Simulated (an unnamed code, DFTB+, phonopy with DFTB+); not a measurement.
# NbH2 (Fm-3m): a ladder of cost for phonons

Aim: how near do cheap force models come to DFT for the phonons of NbH2 (Fm-3m)?

Main program and level: unnamed code; DFT LDA, scalar-relativistic, plane waves, PAW (first level).

### Step 1. The structure

The structure is cubic, space group Fm-3m (No. 225). Conventional cell: a = 4.563 Å, b = 4.563 Å, c = 4.563 Å, α = 90.00°, β = 90.00°, γ = 90.00°. Nearest to Nb lie 8 H at 1.98 Å. Nearest to H lie 4 Nb at 1.98 Å. Farther neighbours are not listed.

### Step 2. A first look

A cheap run with smearing and empty bands tells whether the crystal has a gap, which sets the smearing width and the k meshes later on.

The input, input.yaml:

```yaml
crystal:
  lattice:
    - [-2.2815, 0.0, 2.2815]
    - [0.0, 2.2815, 2.2815]
    - [-2.2815, 2.2815, 0.0]
  atoms:
    - { symbol: Nb, position: [0.0, 0.0, 0.0] }
    - { symbol: H, position: [0.75, 0.75, 0.75] }
    - { symbol: H, position: [0.25, 0.25, 0.25] }
kpoints:
  mp_grid: { grid: [6, 6, 6] }
hamiltonian:
  xc: lda
scf:
  occupations: { method: gaussian, width: 0.1 }
output:
  forces: true
  stress: true
  eigenvalues: true
```

Command:

```bash
$ dft run input.yaml --threads 2 --pin off --max-ram 5120MiB --backend cpu --events-out ev --progress --plain --runs-dir out
```

Numbers of over 12 decimals in the logs are rounded to 6 here.

What it wrote:

```text
Engine: dft, x86_64-unknown-linux-gnu
Pseudopotentials: kind: paw
Pseudopotential: Nb, paw, valence charge 13, recommended cutoff 420 eV (normal), Nb.paw
Pseudopotential: H, paw, valence charge 1, recommended cutoff 420 eV (normal), H.paw
Functional definition: SPW92
  exchange = slater_x
  correlation = pw_c
Crystal: 3 atoms, lattice volume = 23.752 Å³
Basis set: ecut = 420 eV, 459 PW (Γ)
Bands: 12, of which v1, the nominal top of the filled ones, is band 8 counted from 1 (7 counted from 0)
Symmetry: 48 space group operations
Space group: Fm-3m (ITA 225), of the structure as read, at distance tolerance 2.9e-5 Å
k-points: 16 of 216
Non-local potential: Nb, projectors of the file, l = 0: 3, l = 1: 2, l = 2: 2, l = 3: 1
Non-local potential: H, projectors of the file, l = 0: 2, l = 1: 1
PAW form: soft (Blöchl's): semilocal exchange-correlation on the pseudo side does not see the compensation charge
[...]
E_core_change = 0.425694  (= ΣΔE_core)
  E_smearing   = -0.004035  (= −TS)
  E_closure    = 0.000000  (closes the sum)
  Σ components = -4474.879492   (vs F -4474.879492, Δ=0.00e0)
--- Forces (eV/Å), atoms counted from 1 ---
  atom   1  Nb     0.00000000     0.00000000    -0.00000000
  atom   2  H     -0.00000000     0.00000000    -0.00000000
  atom   3  H      0.00000000    -0.00000000    -0.00000000
  max |Σ_I F_I| component: 8.67e-19 eV/Å
--- Stress (GPa, compression-positive) ---
       -8.422927       0.000000      -0.000000
        0.000000      -8.422927      -0.000000
       -0.000000       0.000000      -8.422927
  P = ⅓ Tr σ = -8.4229 GPa (-84.229 kbar)
--- Band table (eV; the first three rows and the last of 16) ---
  k-point 0: bands = [... 4 lower, 4.2643, 13.5220, 13.5220, 13.5220, 13.9035, 16.1352, 16.1352, 27.3003]
  k-point 1: bands = [... 4 lower, 4.9796, 10.8154, 13.8334, 13.8334, 15.9407, 15.9407, 17.4804, 24.2824]
  k-point 2: bands = [... 4 lower, 6.2825, 9.6447, 13.8683, 13.8683, 16.6107, 16.6107, 19.9454, 22.7067]
  k-point 15: bands = [... 4 lower, 7.9714, 9.2126, 11.3458, 15.8773, 17.7519, 18.7822, 20.7795, 21.3378]
[key lines of the parts left out:]
SCF converged after 6 iterations
Free energy (F): -4474.879492 eV
Fermi energy:    14.626168 eV
```

Run time: 0.3 s. Hardware: 2 threads of Intel Xeon Platinum 8488C (Sapphire Rapids), shared host; peak memory 0.32 GiB.

Worked out from the results:

* pressure: -8.423 GPa
* volume per atom: 7.917 Å³
* gap on the k-mesh: 0 eV

No gap opens on this mesh, so smearing is kept; the start stands at -8.4 GPa.

### Step 3. Rough relaxation

The start is far from rest, so a first relaxation with loose thresholds takes it most of the way.

Changes to input.yaml since step 2:

```diff
@@ -10,3 +10,3 @@
 kpoints:
-  mp_grid: { grid: [6, 6, 6] }
+  mp_grid: { grid: [8, 8, 8] }
 hamiltonian:
@@ -19 +19,6 @@
   eigenvalues: true
+relax:
+  adjacent_minimum: "off"
+  f_tol: 0.05
+  max_steps: 80
+  cell: { stress_tol: 0.5 }
```

What it wrote:

```text
[...]
Crystal: 3 atoms, lattice volume = 23.752 Å³
Basis set: ecut = 420 eV, 459 PW (Γ)
Bands: 12, of which v1, the nominal top of the filled ones, is band 8 counted from 1 (7 counted from 0)
Symmetry: 48 space group operations
[...]
k-points: 29 of 512
[...]
SCF iter   1: F=—  HF=-4474.836341 eV  |F-HF|=—  |Δ(HF+E_count)|=         —  Δρ=1.06e-2  dr2=1.70e-2  ethr=1.77e-3  ⟨swp⟩=5.0  Hψ=1914  notcnv=0
[...]
SCF iter   6: F=-4474.830088 eV  HF=-4474.830088 eV  |F-HF|=3.69e-10  |Δ(HF+E_count)|=   1.25e-8  Δρ=7.15e-6  dr2=3.51e-9  ethr=4.21e-10  ⟨swp⟩=2.9  Hψ=1284  notcnv=0
SCF 1 converged in 6 iterations: F = -4474.830088 eV  dr2 = 3.51e-9
[...]
-0.000000       0.035194      -0.000000
        0.000000      -0.000000       0.035194
  P = ⅓ Tr σ = 0.0352 GPa (0.352 kbar)
--- Band table (eV; the first three rows and the last of 29) ---
  k-point 0: bands = [... 4 lower, 4.8096, 14.2333, 14.2333, 14.2333, 14.6103, 17.0099, 17.0099, 28.3595]
  k-point 1: bands = [... 4 lower, 5.2488, 12.0412, 14.4436, 14.4436, 16.8478, 16.8478, 17.3443, 25.9151]
  k-point 2: bands = [... 4 lower, 6.2849, 10.5603, 14.6889, 14.6889, 16.9461, 16.9461, 20.0635, 24.2792]
  k-point 28: bands = [... 4 lower, 9.1737, 9.1737, 12.3619, 16.0123, 18.7376, 20.8452, 20.8452, 22.4746]
--- Relaxed structure (4 steps of the walk, 3 accepted, 1 SCFs on fresh bases) ---
  F+E_penalty+E_count = -4474.85643173 eV   max|allowed force component| = 1.927e-18 eV/Å   (the final SCF, on the basis selected at the relaxed cell)
  cell:  # Å, volume = 22.7294 Å³
    - [-2.248291, 0, 2.248291]
    - [0, 2.248291, 2.248291]
    - [-2.248291, 2.248291, 0]
  atoms:
    - { symbol: Nb, position: [0, 0, 0] }
    - { symbol: H, position: [0.750000, 0.750000, 0.750000] }
    - { symbol: H, position: [0.25, 0.25, 0.25] }
[key lines of the parts left out:]
SCF converged after 4 iterations
Free energy (F): -4474.856432 eV
Fermi energy:    15.720013 eV
```

Wall time 1.4 s (2 threads); peak memory 0.33 GiB; 2.5 s of CPU time.

The steps of the relaxation:

```
step  energy less that of the first step (eV)  largest force component (eV/Å)  pressure (GPa)  volume (Å³)
   1                                   0.0000                          0.0000           -7.98        23.75
   2                                   0.0359                          0.0000           15.09        21.28
   3                                  -0.0269                          0.0000           -0.85        22.83
   4                                  -0.0273                          0.0000            0.06        22.73
  5*                                  -0.0263                          0.0000            0.04        22.73
```

Relaxation steps marked * repeat the geometry before them on a plane-wave basis chosen anew for their cell, so energy and pressure can jump there. Relaxation step 2 was tried and not accepted.

The run keeps the 48 symmetry operations that it works with, so distortions that break them were not tested.

```
conventional cell, symmetrised  before  after  change
                         a (Å)   4.563  4.497  -1.5 %
                         b (Å)   4.563  4.497  -1.5 %
                         c (Å)   4.563  4.497  -1.5 %
              volume (Å³/atom)    7.92   7.58  -4.3 %
```

The relaxed structure:

```cif
data_structure
_symmetry_space_group_name_H-M 'P 1'
_symmetry_Int_Tables_number 1
_cell_length_a 3.1796
_cell_length_b 3.1796
_cell_length_c 3.1796
_cell_angle_alpha 60.000
_cell_angle_beta 60.000
_cell_angle_gamma 60.000
_cell_volume 22.73
loop_
_atom_site_label
_atom_site_type_symbol
_atom_site_fract_x
_atom_site_fract_y
_atom_site_fract_z
_atom_site_occupancy
Nb1 Nb 0.00000 0.00000 0.00000 1
H2 H 0.75000 0.75000 0.75000 1
H3 H 0.25000 0.25000 0.25000 1
```

Worked out from the results:

```
pressure        : 0.03519 GPa
volume per atom : 7.576 Å³
```

### Step 4. Relaxation

Harmonic phonons need atoms free of forces, and the cell at zero pressure is wanted, so the reference level first brings cell and atoms to rest.

input.yaml, the sections that differ from step 3:

```yaml
crystal:
  lattice:
    - [-2.2482910176, 0.0, 2.2482910176]
    - [0.0, 2.2482910176, 2.2482910176]
    - [-2.2482910176, 2.2482910176, 0.0]
  atoms:
    - { symbol: Nb, position: [0.0, 0.0, 0.0] }
    - { symbol: H, position: [0.75, 0.75, 0.75] }
    - { symbol: H, position: [0.25, 0.25, 0.25] }
kpoints:
  mp_grid: { grid: [14, 14, 14] }
relax:
  adjacent_minimum: "off"
  f_tol: 0.005
  max_steps: 80
  cell: { stress_tol: 0.05 }
# hamiltonian, scf, output: as in step 3
```

What it wrote:

```text
[...]
Crystal: 3 atoms, lattice volume = 22.729 Å³
Basis set: ecut = 420 eV, 459 PW (Γ)
Bands: 12, of which v1, the nominal top of the filled ones, is band 8 counted from 1 (7 counted from 0)
Symmetry: 48 space group operations
[...]
k-points: 104 of 2744
[...]
SCF iter   1: F=—  HF=-4474.880282 eV  |F-HF|=—  |Δ(HF+E_count)|=         —  Δρ=1.12e-2  dr2=1.79e-2  ethr=1.77e-3  ⟨swp⟩=5.0  Hψ=6914  notcnv=0
[...]
SCF iter   6: F=-4474.873841 eV  HF=-4474.873841 eV  |F-HF|=1.26e-10  |Δ(HF+E_count)|=   1.61e-9  Δρ=2.40e-6  dr2=2.78e-10  ethr=7.57e-11  ⟨swp⟩=2.6  Hψ=4222  notcnv=0
SCF 1 converged in 6 iterations: F = -4474.873841 eV  dr2 = 2.78e-10
[...]
relax step   1: F+E_penalty+E_count = -4474.87384070 eV  Δ(F+E_penalty+E_count) = +0.000e0 eV  max|allowed force component| = 1.156e-18 eV/Å  Δτ_max = 0.0000 Å  P = -0.143 GPa  Ω = 22.729 Å³  (6 SCF iters, dr2 threshold 1.00e-7 eV, accepted)
[...]
relax step   2: F+E_penalty+E_count = -4474.87387725 eV  Δ(F+E_penalty+E_count) = -3.655e-5 eV  max|allowed force component| = 1.241e-18 eV/Å  Δτ_max = 0.0000 Å  P = +0.190 GPa  Ω = 22.692 Å³  energy of the carried Pulay correction = +4.210e-5 eV  (3 SCF iters, dr2 threshold 5.10e-8 eV, rejected (line search))
[...]
relax step   4: F+E_penalty+E_count = -4474.87385630 eV  Δ(F+E_penalty+E_count) = +9.704e-6 eV  max|allowed force component| = 1.831e-18 eV/Å  Δτ_max = 0.0000 Å  P = -0.001 GPa  Ω = 22.713 Å³  stress off target by 8.57e-4 GPa  SCF on the basis re-selected at this cell (its energy is not comparable with the rows above)  (3 SCF iters)
[...]
SCF converged after 3 iterations
Free energy (F): -4474.873856 eV
[...]
Internal energy: -4474.869672 eV  (E = F + TS)
E sigma→0 (E₀):  -4474.871764 eV
Entropy (-TS):   -0.004185 eV (-1.395 meV/atom)
Fermi energy:    15.690819 eV
[...]
--- Stress (GPa, compression-positive) ---
       -0.000857       0.000000       0.000000
        0.000000      -0.000857      -0.000000
        0.000000      -0.000000      -0.000857
  P = ⅓ Tr σ = -0.0009 GPa (-0.009 kbar)
--- Band table (eV; the first three rows and the last of 104) ---
  k-point 0: bands = [... 4 lower, 4.8199, 14.2505, 14.2505, 14.2505, 14.6252, 17.0277, 17.0277, 28.3724]
  k-point 1: bands = [... 4 lower, 4.9683, 12.9810, 14.3259, 14.3259, 16.0770, 16.9623, 16.9623, 27.0126]
  k-point 2: bands = [... 4 lower, 5.3854, 11.7809, 14.5125, 14.5125, 16.8374, 16.8374, 17.7936, 25.6067]
  k-point 103: bands = [... 4 lower, 8.8878, 9.5032, 12.2804, 16.1783, 18.7610, 20.4192, 21.3184, 22.5018]
--- Relaxed structure (3 steps of the walk, 2 accepted, 1 SCFs on fresh bases) ---
[...]
cell:  # Å, volume = 22.7132 Å³
    - [-2.247756, 0, 2.247756]
    - [0, 2.247756, 2.247756]
    - [-2.247756, 2.247756, 0]
  atoms:
    - { symbol: Nb, position: [0, 0, 0] }
    - { symbol: H, position: [0.750000, 0.750000, 0.750000] }
    - { symbol: H, position: [0.25, 0.25, 0.25] }
```

It took 2.8 s on 2 threads; peak memory 0.37 GiB.

Little changed from the start: no atom moved by 0.005 Å and no cell edge by 0.1 %.

Worked out from the results:

| Item | Value |
| --- | --- |
| pressure | -8.57e-4 GPa |
| volume per atom | 7.571 Å³ |

### Step 5. Tight relaxation

Linear response wants forces and stress near zero, so the relaxation is tightened. Mesh or smearing change with it, which can move the cell a little.

The input, input.yaml:

```yaml
crystal:
  lattice:
    - [-2.2477560746, 0.0, 2.2477560746]
    - [0.0, 2.2477560746, 2.2477560746]
    - [-2.2477560746, 2.2477560746, 0.0]
  atoms:
    - { symbol: Nb, position: [0.0, 0.0, 0.0] }
    - { symbol: H, position: [0.75, 0.75, 0.75] }
    - { symbol: H, position: [0.25, 0.25, 0.25] }
kpoints:
  mp_grid: { grid: [16, 16, 16] }
hamiltonian:
  xc: lda
scf:
  occupations: { method: methfessel_paxton, width: 0.15 }
output:
  forces: true
  stress: true
  eigenvalues: true
relax:
  adjacent_minimum: "off"
  f_tol: 0.001
  max_steps: 60
  cell: { stress_tol: 0.01 }
```

What it wrote:

```text
[...]
Crystal: 3 atoms, lattice volume = 22.713 Å³
Basis set: ecut = 420 eV, 459 PW (Γ)
Bands: 12, of which v1, the nominal top of the filled ones, is band 8 counted from 1 (7 counted from 0)
Symmetry: 48 space group operations
[...]
k-points: 145 of 4096
[...]
SCF iter   1: F=—  HF=-4474.877313 eV  |F-HF|=—  |Δ(HF+E_count)|=         —  Δρ=1.11e-2  dr2=1.80e-2  ethr=1.77e-3  ⟨swp⟩=5.0  Hψ=9366  notcnv=0
[...]
SCF iter   5: F=-4474.870768 eV  HF=-4474.870768 eV  |F-HF|=3.03e-9  |Δ(HF+E_count)|=   3.04e-7  S|Δr|=    0.00e0  Δρ=1.30e-5  dr2=1.32e-8  ethr=6.67e-10  ⟨swp⟩=3.7  Hψ=7531  notcnv=0
SCF 1 converged in 5 iterations: F = -4474.870768 eV  dr2 = 1.32e-8
[...]
relax step   1: F+E_penalty+E_count = -4474.87076803 eV  Δ(F+E_penalty+E_count) = +0.000e0 eV  max|allowed force component| = 3.855e-19 eV/Å  Δτ_max = 0.0000 Å  P = -0.043 GPa  Ω = 22.713 Å³  (5 SCF iters, dr2 threshold 1.00e-7 eV, accepted)
[...]
relax step   2: F+E_penalty+E_count = -4474.87078023 eV  Δ(F+E_penalty+E_count) = -1.220e-5 eV  max|allowed force component| = 1.554e-18 eV/Å  Δτ_max = 0.0000 Å  P = +0.057 GPa  Ω = 22.702 Å³  energy of the carried Pulay correction = +1.271e-5 eV  (3 SCF iters, dr2 threshold 4.64e-9 eV, rejected (line search))
[...]
relax step   4: F+E_penalty+E_count = -4474.87077414 eV  Δ(F+E_penalty+E_count) = +0.000e0 eV  max|allowed force component| = 1.397e-18 eV/Å  Δτ_max = 0.0000 Å  P = -0.000 GPa  Ω = 22.708 Å³  stress off target by 9.62e-5 GPa  SCF on the basis re-selected at this cell (its energy is not comparable with the rows above)  (5 SCF iters)
[...]
SCF converged after 5 iterations
Stability not checked: this state was not tested for a lower state beside it, because cold or Methfessel-Paxton smearing, or corrected tetrahedra, fill the levels in a way that the test cannot read (fill_not_monotonic; see scf.lower_state_search)
Free energy (F): -4474.870774 eV
[...]
Internal energy: -4474.871764 eV  (E = F + TS)
E sigma→0 (E₀):  -4474.871022 eV
Entropy (-TS):   0.000990 eV (0.330 meV/atom)
Fermi energy:    15.710415 eV
[...]
--- Stress (GPa, compression-positive) ---
       -0.000096       0.000000      -0.000000
        0.000000      -0.000096      -0.000000
       -0.000000      -0.000000      -0.000096
  P = ⅓ Tr σ = -0.0001 GPa (-0.001 kbar)
--- Band table (eV; the first three rows and the last of 145) ---
  k-point 0: bands = [... 4 lower, 4.8216, 14.2523, 14.2523, 14.2523, 14.6260, 17.0314, 17.0314, 28.3788]
  k-point 1: bands = [... 4 lower, 4.9356, 13.1492, 14.3106, 14.3106, 15.8690, 16.9803, 16.9803, 27.2136]
  k-point 2: bands = [... 4 lower, 5.2613, 12.0567, 14.4628, 14.4628, 16.8689, 16.8689, 17.3642, 25.9328]
  k-point 144: bands = [... 4 lower, 9.1886, 9.1886, 12.3755, 16.0315, 18.7640, 20.8720, 20.8720, 22.5020]
--- Relaxed structure (3 steps of the walk, 2 accepted, 1 SCFs on fresh bases) ---
[...]
cell:  # Å, volume = 22.7083 Å³
    - [-2.247595, 0, 2.247595]
    - [0, 2.247595, 2.247595]
    - [-2.247595, 2.247595, 0]
  atoms:
    - { symbol: Nb, position: [0, 0, 0] }
    - { symbol: H, position: [0.75, 0.75, 0.75] }
    - { symbol: H, position: [0.25, 0.25, 0.25] }
```

Wall time 3.4 s (2 threads); peak memory 0.4 GiB; 6.4 s of CPU time.

Little changed from the start: no atom moved by 0.005 Å and no cell edge by 0.1 %.

Worked out from the results:

```yaml
pressure: -9.62e-5 GPa
volume_per_atom: 7.569 Å³
```

The pressure is down to 9.6e-5 GPa, small enough for phonons.

(Continued in part 2 of 3.)

[Host names and launcher messages were left out of these logs when they were recorded.]

[Logs are printed without paths, hosts, clocks, repeated set-up lines and the standing remarks that a program may print on its own settings, such as how far it seeks lower states.]

[Hosts, paths, dates, database ids (printed as entryN), source tags and the programs' standing remarks are cut or masked in the printed files.]
